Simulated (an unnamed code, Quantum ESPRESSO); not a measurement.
# BN (P6_3mc): modes at Γ and the response to a field, part 4 of 4

Aim: the zone-centre modes of BN (P6_3mc).

Quantum ESPRESSO 7.5; DFT PBE, scalar-relativistic, plane waves, PseudoDojo norm-conserving pseudopotentials.

So far, highest mode moved by the LO-TO term (cm⁻¹): step 9 (modes along a direction of q (1 0 0)) 1267; step 10 (q direction 0×0×1) 1254; step 11 (q direction 1×1×1) 1263.

**12. Cross-check with the unnamed code**

The same cell goes through another code, with its own cutoff. It uses its own PAW datasets, so the potentials differ. Its k mesh is centred on Γ.

This step: DFT PBE, scalar-relativistic, plane waves, PAW (unnamed code).

Contents of input.yaml:

```yaml
crystal:
  lattice:
    - [2.5519900839, 0.0, 0.0]
    - [-1.2759950419, 2.2100882428, 0.0]
    - [0.0, 0.0, 4.220070118]
  atoms:
    - { symbol: B, position: [0.6666666667, 0.3333333333, 0.9997915244] }
    - { symbol: B, position: [0.3333333333, 0.6666666667, 0.4997915244] }
    - { symbol: "N", position: [0.6666666667, 0.3333333333, 0.6252084756] }
    - { symbol: "N", position: [0.3333333333, 0.6666666667, 0.1252084756] }
kpoints:
  mp_grid: { grid: [9, 9, 6] }
hamiltonian:
  xc: pbe
scf:
  occupations: { method: fixed }
output:
  eigenvalues: true
phonons:
  method: dfpt
  dielectric: true
  rigid_motions: translations
  raman: true
```

Run with:

```
$ dft run input.yaml --threads 4 --pin off --max-ram 8192MiB --backend cpu --events-out ev --progress --plain --runs-dir out
```

Numbers of over 12 decimals in the logs are rounded to 6 here.

Output:

```text
Engine: dft, aarch64-unknown-linux-gnu
Pseudopotentials: kind: paw
Pseudopotential: B, paw, valence charge 3, recommended cutoff 420 eV (normal), B.paw
Pseudopotential: N, paw, valence charge 5, recommended cutoff 420 eV (normal), N.paw
Functional definition: PBE
  parameter kappa = 0.804
  parameter beta = 0.066725
  exchange = pbe_x(kappa = kappa, mu = beta*pi^2/3)
  correlation = pbe_c(beta = beta)
Crystal: 4 atoms, lattice volume = 23.802 Å³
Basis set: ecut = 420 eV, 465 PW (Γ), exchange–correlation on 36×36×60 points (8 copies of the dense FFT grid, shifted against one another)
Bands: 12, of which v1, the nominal top of the filled ones, is band 8 counted from 1 (7 counted from 0)
Symmetry: 12 space group operations
k-points: 140 of 486 (irreducible under 2 space group operations, time reversal used)
Non-local potential: B, projectors of the file, l = 0: 2, l = 1: 2, l = 2: 1
Non-local potential: N, projectors of the file, l = 0: 2, l = 1: 2, l = 2: 1
PAW form: soft (Blöchl's): semilocal exchange-correlation on the pseudo side does not see the compensation charge
PAW one-centre angular grid: B, 110 points (default); XC on 64 Gauss nodes
PAW one-centre angular grid: N, 110 points (default); XC on 64 Gauss nodes
Initial density: superposition of atomic densities (neutral atoms: chi_scale 0, normalization atom), corrected by the library's trained network
Initial wavefunctions: pseudopotential atomic-orbital guess
Functional: x = pbe(κ = 0.804, μ = 0.219515), c = pbe(β = 0.066725)
SCF iter   1: F=—  HF=-1084.482311 eV  |F-HF|=—  |Δ(HF+E_count)|=         —  Δρ=2.74e-3  dr2=9.24e-4  ethr=1.77e-3  ⟨swp⟩=4.7  Hψ=7899  notcnv=0  defer=211
preconditioner: auto → none  [insulator: Δε(μ)=5.205 eV  Ē_g=17.553 eV  n_scr=2 (ndim 8)  ℏωp=30.4 eV  f_vac=0.000  ε∞_Penn≈4.0]
SCF iter   2: F=—  HF=-1084.482475 eV  |F-HF|=—  |Δ(HF+E_count)|=   1.64e-4  Δρ=9.83e-4  dr2=1.14e-4  ethr=5.77e-6  ⟨swp⟩=2.4  Hψ=4116  notcnv=0  defer=277
SCF iter   3: F=—  HF=-1084.482580 eV  |F-HF|=—  |Δ(HF+E_count)|=   1.05e-4  Δρ=4.84e-4  dr2=1.66e-5  ethr=7.11e-7  ⟨swp⟩=2.8  Hψ=2996  notcnv=0  defer=93
SCF iter   4: F=—  HF=-1084.482626 eV  |F-HF|=—  |Δ(HF+E_count)|=   4.59e-5  Δρ=1.38e-4  dr2=1.43e-6  ethr=1.04e-7  ⟨swp⟩=2.4  Hψ=2679  notcnv=0  defer=5
SCF iter   5: F=—  HF=-1084.482630 eV  |F-HF|=—  |Δ(HF+E_count)|=   3.30e-6  Δρ=2.02e-5  dr2=3.00e-8  ethr=8.94e-9  ⟨swp⟩=2.1  Hψ=2755  notcnv=0
SCF iter   6: F=—  HF=-1084.482630 eV  |F-HF|=—  |Δ(HF+E_count)|=   1.04e-7  Δρ=1.68e-6  dr2=2.56e-10  ethr=1.87e-10  ⟨swp⟩=2.0  Hψ=2768  notcnv=0
SCF iter   7: F=-1084.482630 eV  HF=-1084.482630 eV  |F-HF|=2.05e-12  |Δ(HF+E_count)|=  6.19e-10  Δρ=9.39e-8  dr2=9.71e-13  ethr=1.00e-12  ⟨swp⟩=7.2  Hψ=9618  notcnv=0
SCF 1 converged in 7 iterations: F = -1084.482630 eV  dr2 = 9.71e-13
  greatest PAW one-centre occupation: 0.787 electrons in one spin orbital (limit 2), on the N atom at site 3 (counted from 0), in its partial waves of l = 0
NSCF: frozen V_eff on 4 k-points
DFPT response loops at Γ: preconditioner auto → none (the input reference at scf.mixing.eps_inf says where Resta's filter doesn't serve); β = 0.50; Broyden in place of MSR1
── the response to a field inside a basis, on 14×14×8 k-points: an SCF that follows is theirs, and a resumed run solves both again ──
Bands: 9, of which v1, the nominal top of the filled ones, is band 8 counted from 1 (7 counted from 0)
k-points: 224 of 1568 (irreducible under 4 space group operations, time reversal used)
Initial density: handed on by an earlier stage of this run
Initial wavefunctions: pseudopotential atomic-orbital guess (no wavefunctions were taken with the density)
Eigensolver: Dense (224 Hₖ)
SCF iter   1: F=—  HF=-1084.489240 eV  |F-HF|=—  |Δ(HF+E_count)|=         —  Δρ=6.57e-4  dr2=1.29e-5  ethr=1.00e-1
preconditioner: auto → none  [insulator: Δε(μ)=5.409 eV  Ē_g=15.497 eV  n_scr=2 (ndim 8)  ℏωp=30.4 eV  f_vac=0.000  ε∞_Penn≈4.9]
SCF iter   2: F=—  HF=-1084.489258 eV  |F-HF|=—  |Δ(HF+E_count)|=   1.84e-5  Δρ=3.19e-4  dr2=3.21e-6  ethr=8.09e-8
SCF iter   3: F=—  HF=-1084.489266 eV  |F-HF|=—  |Δ(HF+E_count)|=   7.16e-6  Δρ=9.37e-5  dr2=9.80e-7  ethr=2.01e-8
SCF iter   4: F=—  HF=-1084.489266 eV  |F-HF|=—  |Δ(HF+E_count)|=   2.66e-8  Δρ=1.01e-5  dr2=7.49e-9  ethr=6.12e-9
SCF iter   5: F=-1084.489266 eV  HF=-1084.489266 eV  |F-HF|=3.16e-11  |Δ(HF+E_count)|=   3.93e-9  Δρ=8.20e-7  dr2=4.65e-11  ethr=4.68e-11
SCF 1 converged in 5 iterations: F = -1084.489266 eV  dr2 = 4.65e-11
DFPT response loops at Γ: mixed as the last ones told, above
DFPT response loops at Γ: mixed as the last ones told, above
SCF converged after 7 iterations
Free energy (F): -1084.482630 eV
Harris-Foulkes:  -1084.482630 eV  (|F-HF|=2.05e-12)
Internal energy: -1084.482630 eV  (E = F + TS)
E sigma→0 (E₀):  -1084.482630 eV
Fermi energy:    11.215149 eV
--- Per-component energies (eV) ---
  E_band       = 51.586547
  E_kinetic    = 370.512145
  E_local      = -353.955403  (includes V_loc(G=0)·N_el)
  E_nonlocal   = 113.094135
  E_hartree    = 99.495568
  E_xc         = -186.735313
  E_vxc        = -232.255762  (∫ρ·V_xc dr)
  E_paw        = -412.823166  (= ΣΔE_a)
  E_vpaw       = -44.799906  (= ΣTr[D̂ρ^β])
  E_aug_tail   = 0.000203  (compensation charges beyond the density's cutoff)
  E_ewald      = -714.070798
  E_smearing   = -0.000000  (= −TS)
  E_closure    = -0.000000  (closes the sum)
  Σ components = -1084.482630   (vs F -1084.482630, Δ=0.00e0)
--- Band table (eV; the first three rows and the last of 140) ---
  k-point 0: bands = [... 4 lower, 9.1057, 10.9520, 11.2151, 11.2151, 19.5715, 19.5715, 19.7941, 20.6487]
  k-point 1: bands = [... 4 lower, 9.2222, 10.0606, 11.0400, 11.0400, 19.7698, 19.7698, 20.1596, 20.6474]
  k-point 2: bands = [... 4 lower, 9.5550, 9.5550, 10.5937, 10.5937, 20.3204, 20.3204, 20.5549, 20.6473]
  k-point 139: bands = [... 4 lower, 5.7261, 5.7261, 7.8023, 7.8023, 19.8712, 19.8712, 22.5180, 22.5180]
--- Phonons (Γ-DFPT): 4 representative perturbations + reference, on 140 of 486 k-points (Σ response iterations 12) ---
  k mesh reduced under 2 symmetry operations, with k and −k counted as one. Each operation leaves every solved perturbation unchanged. A smaller set is not considered because the run solves the response to a homogeneous field
  ASR residual: 3.013e-5 → 0.000e0 eV/Å²; symmetrization residual: 1.069e-4 eV/Å²
  ASR residual per site (eV/Å²): 2.03e-6 2.03e-6 3.01e-5 3.01e-5
  Γ frequencies (cm⁻¹): 0.00 0.00 0.00 472.06 472.06 943.35 943.35 953.83 1010.30 1043.71 1043.71 1112.20
  ε∞ (high-frequency dielectric tensor):
        4.565379     0.000000    -0.000000
        0.000000     4.565379    -0.000000
       -0.000000    -0.000000     4.727829
  ε⁰ (static dielectric tensor: ions relaxed, cell fixed):
        6.691457     0.000000    -0.000000
        0.000000     6.691457     0.000000
       -0.000000     0.000000     7.247091
  ε⁰ − ε∞ (ionic part):
        2.126078    -0.000000    -0.000000
       -0.000000     2.126078     0.000000
       -0.000000     0.000000     2.519263
  softest optical mode at Γ: 472.06 cm⁻¹; the repairs (sum rule, projections) moved no ω² at Γ by more than (5.73 cm⁻¹)²
  Born effective charges Z* (e; rows j = field, columns β = displacement):
    site 0:
         1.84866    0.00000   -0.00000
         0.00000    1.84866   -0.00000
        -0.00000   -0.00000    1.94794
    site 1:
         1.84866    0.00000   -0.00000
         0.00000    1.84866   -0.00000
        -0.00000   -0.00000    1.94794
    site 2:
        -1.84866   -0.00000    0.00000
        -0.00000   -1.84866    0.00000
         0.00000    0.00000   -1.94794
    site 3:
        -1.84866   -0.00000    0.00000
        -0.00000   -1.84866    0.00000
         0.00000    0.00000   -1.94794
  Z* charge neutrality: 1.809e-3 e pre-enforcement
  solved inside a basis spanned on kpoints, on 14×14×8 k-points: ε∞ is read to err by 1.2e-2, Z* by 7.0e-3 e (field_mesh: kpoints solves on kpoints); Z* is corrected for what the basis lacks
  Raman tensors (in the event stream and the table raman_tensors.tsv): an entry may err by 2.3e-3 Å², one of the second-order susceptibility by 5.8e-3 pm/V (basis, points and sum rule); their sum over the sites missed zero by 2.891e-5 Å² ahead of its enforcement
  optical modes at Γ without the LO–TO term, one row a degenerate level:
      ω (cm⁻¹)  modes    IR ((D/Å)²/amu)  static Raman (Å⁴/amu)  depolarisation
        472.06      2             0.0000                 0.0238           0.750
        943.35      2             0.0000                 8.3514           0.750
        953.83      1             0.0000                 0.0000               —
       1010.30      1            28.6962                20.2935           0.718
       1043.71      2            51.6911                 6.5123           0.750
       1112.20      1             0.0000                 0.0000               —
  optical modes at Γ + LO–TO along q̂ = [1.0000, 0.0000, 0.0000]:
      ω (cm⁻¹)  modes    IR ((D/Å)²/amu)  static Raman (Å⁴/amu)  depolarisation
        472.06      2             0.0000                 0.0238           0.750
        943.35      2             0.0000                 8.3514           0.750
        953.83      1             0.0000                 0.0000               —
       1010.30      1            28.6962                20.2935           0.718
       1043.71      1            25.8456                 3.2561           0.750
       1112.20      1             0.0000                 0.0000               —
       1263.57      1            25.8456                 7.0908           0.750
  optical modes at Γ + LO–TO along q̂ = [0.0000, 1.0000, 0.0000]:
      ω (cm⁻¹)  modes    IR ((D/Å)²/amu)  static Raman (Å⁴/amu)  depolarisation
        472.06      2             0.0000                 0.0238           0.750
        943.35      2             0.0000                 8.3514           0.750
        953.83      1             0.0000                 0.0000               —
       1010.30      1            28.6962                20.2935           0.718
       1043.71      1            25.8456                 3.2561           0.750
       1112.20      1             0.0000                 0.0000               —
       1263.57      1            25.8456                 7.0908           0.750
  optical modes at Γ + LO–TO along q̂ = [0.0000, 0.0000, 1.0000]:
      ω (cm⁻¹)  modes    IR ((D/Å)²/amu)  static Raman (Å⁴/amu)  depolarisation
        472.06      2             0.0000                 0.0238           0.750
        943.35      2             0.0000                 8.3514           0.750
        953.83      1             0.0000                 0.0000               —
       1043.71      2            51.6911                 6.5123           0.750
       1112.20      1             0.0000                 0.0000               —
       1250.84      1            28.6962                35.7042           0.733
```

Elapsed: 1.7 min, on 4 threads of Arm Neoverse V2, shared host; peak memory 1.4 GiB; 6.6 min of CPU time.

Numbers from this step:

| Item | Value |
| --- | --- |
| gap on the k-mesh | 5.221 eV |
| sum-rule residual before enforcement | 3.01e-5 eV/Å² |
| miss of the charge sum rule | 0.001809 e |
| estimated error of the dielectric tensor | 0.01216 |
| estimated error of the Born charges | 0.007044 e |
| highest optical zone-centre mode (no LO-TO term) | 1112 cm⁻¹ |
| lowest optical zone-centre mode | 472.1 cm⁻¹ |
| mean high-frequency dielectric constant | 4.620 |
| largest Born charge in size (third of the trace) | 1.882 e |
| mean static dielectric constant | 6.877 |
| highest mode moved by the LO-TO term | 1264 cm⁻¹ |

Transverse modes. Lines of the infrared spectrum (strongest = 100):

```tsv
position (cm⁻¹)	label	IR intensity ((D/Å)²/amu), degenerate modes summed, relative
472	E2	0.0
943	E2	0.0
954	B1	0.0
1010	A1	56
1044	E1	100
1112	B1	0.0
```

Activity x (w_L - w)^4 (n + 1)/w, 532 nm, 300 K. Raman lines, with heights relative to the strongest:

```tsv
position (cm⁻¹)	label	Stokes intensity, strongest 100
472	E2	0.3
943	E2	45
954	B1	0.0
1010	A1	100
1044	E1	31
1112	B1	0.0
```

**13. The two compared: QE PseudoDojo and the unnamed code, PAW**

Worked out from the results:

```
root-mean-square difference : 2.28 cm⁻¹
largest difference          : 2.78 cm⁻¹
```

Frequencies side by side, by row:

```tsv
q (reciprocal lattice)	mode	QE PseudoDojo (cm⁻¹)	unnamed code, PAW (cm⁻¹)
0 0 0	1	0	0
0 0 0	2	0	0
0 0 0	3	0	0
0 0 0	4	474	472.1
0 0 0	5	474	472.1
0 0 0	6	945.9	943.4
0 0 0	7	945.9	943.4
0 0 0	8	956.3	953.8
0 0 0	9	1012	1010
0 0 0	10	1046	1044
0 0 0	11	1046	1044
0 0 0	12	1115	1112
```

The two runs side by side. Further quantities:

```tsv
quantity	QE PseudoDojo	unnamed code, PAW
mean ε∞	4.559	4.62
largest Born charge in size (e; the first before, the second after the charge sum rule)	1.879	1.882
```

At the zone centre the largest difference (acoustic modes at Γ apart) is 0.2 % of the highest mode.

**14. Outcome**

```json
{"space group after relaxation": "P6_3mc", "volume per atom": "5.95 Å³", "gap on the k-mesh": "5.28 eV", "highest optical zone-centre mode (no LO-TO term)": "1115 cm⁻¹", "lowest optical zone-centre mode": "474.0 cm⁻¹", "highest mode moved by the LO-TO term": "1267 cm⁻¹", "mean high-frequency dielectric constant": "4.56", "largest Born charge in size (third of the trace)": "1.88 e", "mean static dielectric constant": "6.8", "imaginary optical modes at the zone centre (no q mesh in this session)": "none", "largest difference from the unnamed code, PAW": "2.78 cm⁻¹"}
```

What this shows: At the PBE level the optical modes of BN (P6_3mc) at the zone centre (no LO-TO term) run from 474 to 1115 cm⁻¹. Along the directions run, the highest mode that the macroscopic field moves lies at 1267 cm⁻¹. Lattice motion raises the mean dielectric constant from 4.559 to 6.8. Of the 9 optical modes, 4 are Raman active alone, 2 are silent and 3 are both infrared and Raman active. QE PseudoDojo and the unnamed code, PAW differ by 2.3 cm⁻¹ in the root mean square and by 2.8 cm⁻¹ at most, 0.2 % of the highest mode compared (acoustic modes at Γ left out); the two use different potentials, and the cell was not relaxed for the second set. These are harmonic frequencies at zero temperature: anharmonic shifts and linewidths and thermal expansion are left out. The relaxation ran at 72 Ry, under the 84 Ry recommended for these files; the stress of so short a basis can leave the cell about one per cent too small. The structure comes from a database and need not be the phase that is stable at ambient conditions.

[Host names and launcher messages were left out of these logs when they were recorded.]

[Logs are printed without paths, hosts, clocks, repeated set-up lines and the standing remarks that a program may print on its own settings, such as how far it seeks lower states.]

[Hosts, paths, dates, database ids (printed as entryN), source tags and the programs' standing remarks are cut or masked in the printed files.]
